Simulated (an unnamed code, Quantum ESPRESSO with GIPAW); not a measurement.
# BaAl2Si2O8: NMR parameters from first principles, part 2 of 2

The task is to compute NMR shifts of BaAl2Si2O8 site by site and to simulate its spectra.

Quantum ESPRESSO with GIPAW; PBEsol.

So far. Step 3 (Magnetic response): An axis of order three or more runs through Ba, Si, Al and O(1), so two principal values coincide and the skew is ±1. In this run the largest span among the lighter atoms is that of O(1) (site symmetry 3m), with principal values 184.2, 184.2 and 248.4 ppm.

### Step 4. Field gradients

Level of this step: DFT, PBEsol, plane-wave PAW, default files, scalar-relativistic, field gradients (unnamed code).

27Al, 17O and 137Ba have a quadrupole moment, which couples to the field gradient and broadens the lines. The gradient is a property of the ground-state density and needs no response; it is taken from a second code that counts the whole PAW charge. C_Q = eQV_zz/h, with Q = 0.1466 barn for 27Al, -0.02558 barn for 17O, 0.236 barn for 137Ba.

This step: DFT, PBEsol, plane-wave PAW, default files (PAW set soft_2), scalar-relativistic, field gradients (unnamed code), on the same atoms.

Contents of input.yaml:

```yaml
crystal:
  lattice:
    - [5.4187243117, 0.0, 0.0]
    - [-2.7093621558, 4.69275291, 0.0]
    - [0.0, 0.0, 7.91866]
  atoms:
    - { symbol: Ba, position: [0.0, 0.0, 0.0] }
    - { symbol: Si, position: [0.33333333, 0.66666667, 0.2837520008] }
    - { symbol: Si, position: [0.66666667, 0.33333333, 0.7162479992] }
    - { symbol: Al, position: [0.66666667, 0.33333333, 0.2964392276] }
    - { symbol: Al, position: [0.33333333, 0.66666667, 0.7035607724] }
    - { symbol: O, position: [0.66666667, 0.33333333, 0.5138028317] }
    - { symbol: O, position: [0.33333333, 0.66666667, 0.4861971683] }
    - { symbol: O, position: [0.495104995, 0.99020999, 0.2048959967] }
    - { symbol: O, position: [0.495104995, 0.504895005, 0.2048959967] }
    - { symbol: O, position: [0.00979001, 0.504895005, 0.2048959967] }
    - { symbol: O, position: [0.504895005, 0.00979001, 0.7951040033] }
    - { symbol: O, position: [0.504895005, 0.495104995, 0.7951040033] }
    - { symbol: O, position: [0.99020999, 0.495104995, 0.7951040033] }
kpoints:
  mp_grid: { grid: [4, 4, 3] }
scf:
  occupations: { method: fixed }
hamiltonian:
  xc: pbesol
  pseudopotentials: { kind: paw, frozen_core: stored }
output:
  forces: false
  stress: false
  efg: { quadrupole_moments_barn: { Ba: 0.236, Al: 0.1466, O: -0.02558 } }
```

The run is started by

```bash
dft run input.yaml --threads 4 --pin off --max-ram 16384MiB --backend cpu --events-out ev --progress --plain --runs-dir out
```

Log:

```text
[... set-up, SCF cycles and energies left out ...]
--- PAW observables at the nuclei: V_zz in 10²¹ V/m², potentials from the cell's mean, atoms counted from 1 ---
  atom   1  Ba V_zz =    +7.060680   η = 0.0000   by run symmetry: allowed   C_q = +40.2914 MHz
  atom   2  Si V_zz =    -0.619151   η = 0.0000   by run symmetry: allowed
  atom   3  Si V_zz =    -0.619151   η = 0.0000   by run symmetry: allowed
  atom   4  Al V_zz =    -0.750999   η = 0.0000   by run symmetry: allowed   C_q = -2.6621 MHz
  atom   5  Al V_zz =    -0.750999   η = 0.0000   by run symmetry: allowed   C_q = -2.6621 MHz
  atom   6  O  V_zz =    +7.888568   η = 0.0000   by run symmetry: allowed   C_q = -4.8793 MHz
  atom   7  O  V_zz =    +7.888568   η = 0.0000   by run symmetry: allowed   C_q = -4.8793 MHz
  atom   8  O  V_zz =    +5.270885   η = 0.0376   by run symmetry: allowed   C_q = -3.2602 MHz
  atom   9  O  V_zz =    +5.270885   η = 0.0376   by run symmetry: allowed   C_q = -3.2602 MHz
  atom  10  O  V_zz =    +5.270885   η = 0.0376   by run symmetry: allowed   C_q = -3.2602 MHz
  atom  11  O  V_zz =    +5.270885   η = 0.0376   by run symmetry: allowed   C_q = -3.2602 MHz
  atom  12  O  V_zz =    +5.270885   η = 0.0376   by run symmetry: allowed   C_q = -3.2602 MHz
  atom  13  O  V_zz =    +5.270885   η = 0.0376   by run symmetry: allowed   C_q = -3.2602 MHz
[the lines on potentials at the nuclei are left out]
```

Wall time 1.2 s (4 threads of Arm Neoverse V2, shared host); peak memory 0.57 GiB; 4 s of CPU time.

The coupling of 137Ba on Ba (spin 3/2, C_Q 40.29 MHz) is strong: ν_Q = 3C_Q/[2I(2I−1)] reaches 45 % of the Zeeman splitting at 9.4 T. Second-order theory fails there; such lines are recorded static at high field, or by NQR.

### Step 5. From shieldings to shifts

A shielding is counted from the bare nucleus and a shift from a reference compound, with the opposite sign. Here the reference is a mean over several measured solids, with the slope held at one.

Reference lines, from the same functional and files: 29Si: δ = (325.3 − σ), zero at TMS, fitted to 10 measured values, from Al2Si2O5(OH)4, BaSiO3, CaAl2Si2H4O10, Li2Si2O5, LiAlSi2O6, Na2Si2O5, SiO2 and SrLi2SiO4, with a scatter of 1.6 ppm r.m.s., with σ taken with the shape term of a sphere (7.1 ppm here). Kinds of site that fitted badly were split off after the misses were seen, so the scatter is that of the points kept.

Covalently bonded atoms count as neighbours within 1.18 times the sum of their radii. Otherwise a cation's neighbours lie within 1.2 times its shortest bond (1.3 for large cations, each anion's radius taken off where they differ), and an anion's are the cations that count it.

| site | atom no. | atoms in cell | surroundings | bonds (Å) | δ_iso (ppm) | C_Q (MHz) | η_Q |
| --- | --- | --- | --- | --- | --- | --- | --- |
| Ba | 1 | 1 | BaO12 | 3.158 | - | 40.3 | 0.00 |
| Si | 2 | 2 | SiO4, Q4(4Al) | 1.60 to 1.64 | -88.0 | - | - |
| Al | 4 | 2 | AlO4 | 1.72 to 1.77 | - | -2.66 | 0.00 |
| O(1) | 6 | 2 | bridging Al-O-Si, 180° | 1.60 to 1.72 | - | -4.88 | 0.00 |
| O(2) | 8 | 6 | bridging Al-O-Si, 133°; 4 neighbours | 1.64 to 3.16 | - | -3.26 | 0.04 |

The 2 O sites spread over 20.9 ppm in shielding, from O(2) (least shielded) to O(1).

Simulated spectrum: 29Si static powder, 9.4 T (79.6 MHz), lines broadened by 0.8 ppm; rigid lattice, with dipolar and J couplings left out.

```csv
δ (ppm),intensity
-78.4,0.00
-79.1,0.00
-79.9,0.01
-80.7,0.02
-81.4,0.05
-82.2,0.75
-82.5,1.00
-82.9,0.79
-83.6,0.53
-84.4,0.42
-85.2,0.36
-85.9,0.32
-86.7,0.29
-87.5,0.27
-88.2,0.25
-88.9,0.24
-89.7,0.22
-90.5,0.21
-91.2,0.21
-92.0,0.20
-92.7,0.19
-93.5,0.18
-94.2,0.18
-95.0,0.17
-95.8,0.17
-96.5,0.16
-97.3,0.16
-98.0,0.15
-98.7,0.14
-99.5,0.05
-100.3,0.01
-101.0,0.00
-101.8,0.00
-102.5,0.00
-103.3,0.00
```

Most prominent maxima (ppm: height): -82.5: 1.00.

### Step 6. Results

```
29Si shift                         : -88.0 ppm
27Al shielding without shape term  : 491.5 ppm
27Al size of C_Q                   : 2.66 MHz
17O shielding without shape term   : 184.7, 205.6 ppm
17O size of C_Q                    : 3.26, 4.88 MHz
137Ba shielding without shape term : 5520 ppm
137Ba size of C_Q                  : 40.29 MHz
```

29Si has one site (SiO4, Q4(4Al)), with isotropic shift -88.0 ppm. No sound run at another cutoff or mesh is at hand, so convergence rests on the f-sum rule and on experience with these files. Spin-orbit coupling is missing, which matters for Ba; it can also move field gradients at such atoms, by some per cent and up to a factor of two. The scalar-relativistic files are used with non-relativistic response operators, which weighs most on the heavy atoms' own shieldings. In PBE checks against another PAW code, field gradients made this way came out (cores as stored) 4 to 9 % larger on O (three silicas and corundum) and 6 % smaller on Al (corundum alone). This build of gipaw.x prints that it is not audited and that its numbers are no references by themselves. It also reports spline_ps as false although the input sets it; why was not traced. The field gradients use PAW files made for PBE. Without spin-orbit coupling, gradients at and beside the heavy atoms are unsure. The sphere term behind these shifts is unreliable in hexagonal and trigonal cells, by up to a few ppm.

[Banner, clock, file and message-heading lines were taken out of the pw.x and gipaw.x logs.]

[Logs are printed without paths, hosts, clocks, repeated set-up lines and the standing remarks that a program may print on its own settings, such as how far it seeks lower states.]

[Hosts, paths, dates, database ids (printed as entryN), source tags and the programs' standing remarks are cut or masked in the printed files.]

[Where no reference line passes its bar on scatter, no shift is given, so a measured shift of this compound may stand uncompared.]

[This study's Quantum ESPRESSO runs used a patched development version (8.0dev).]
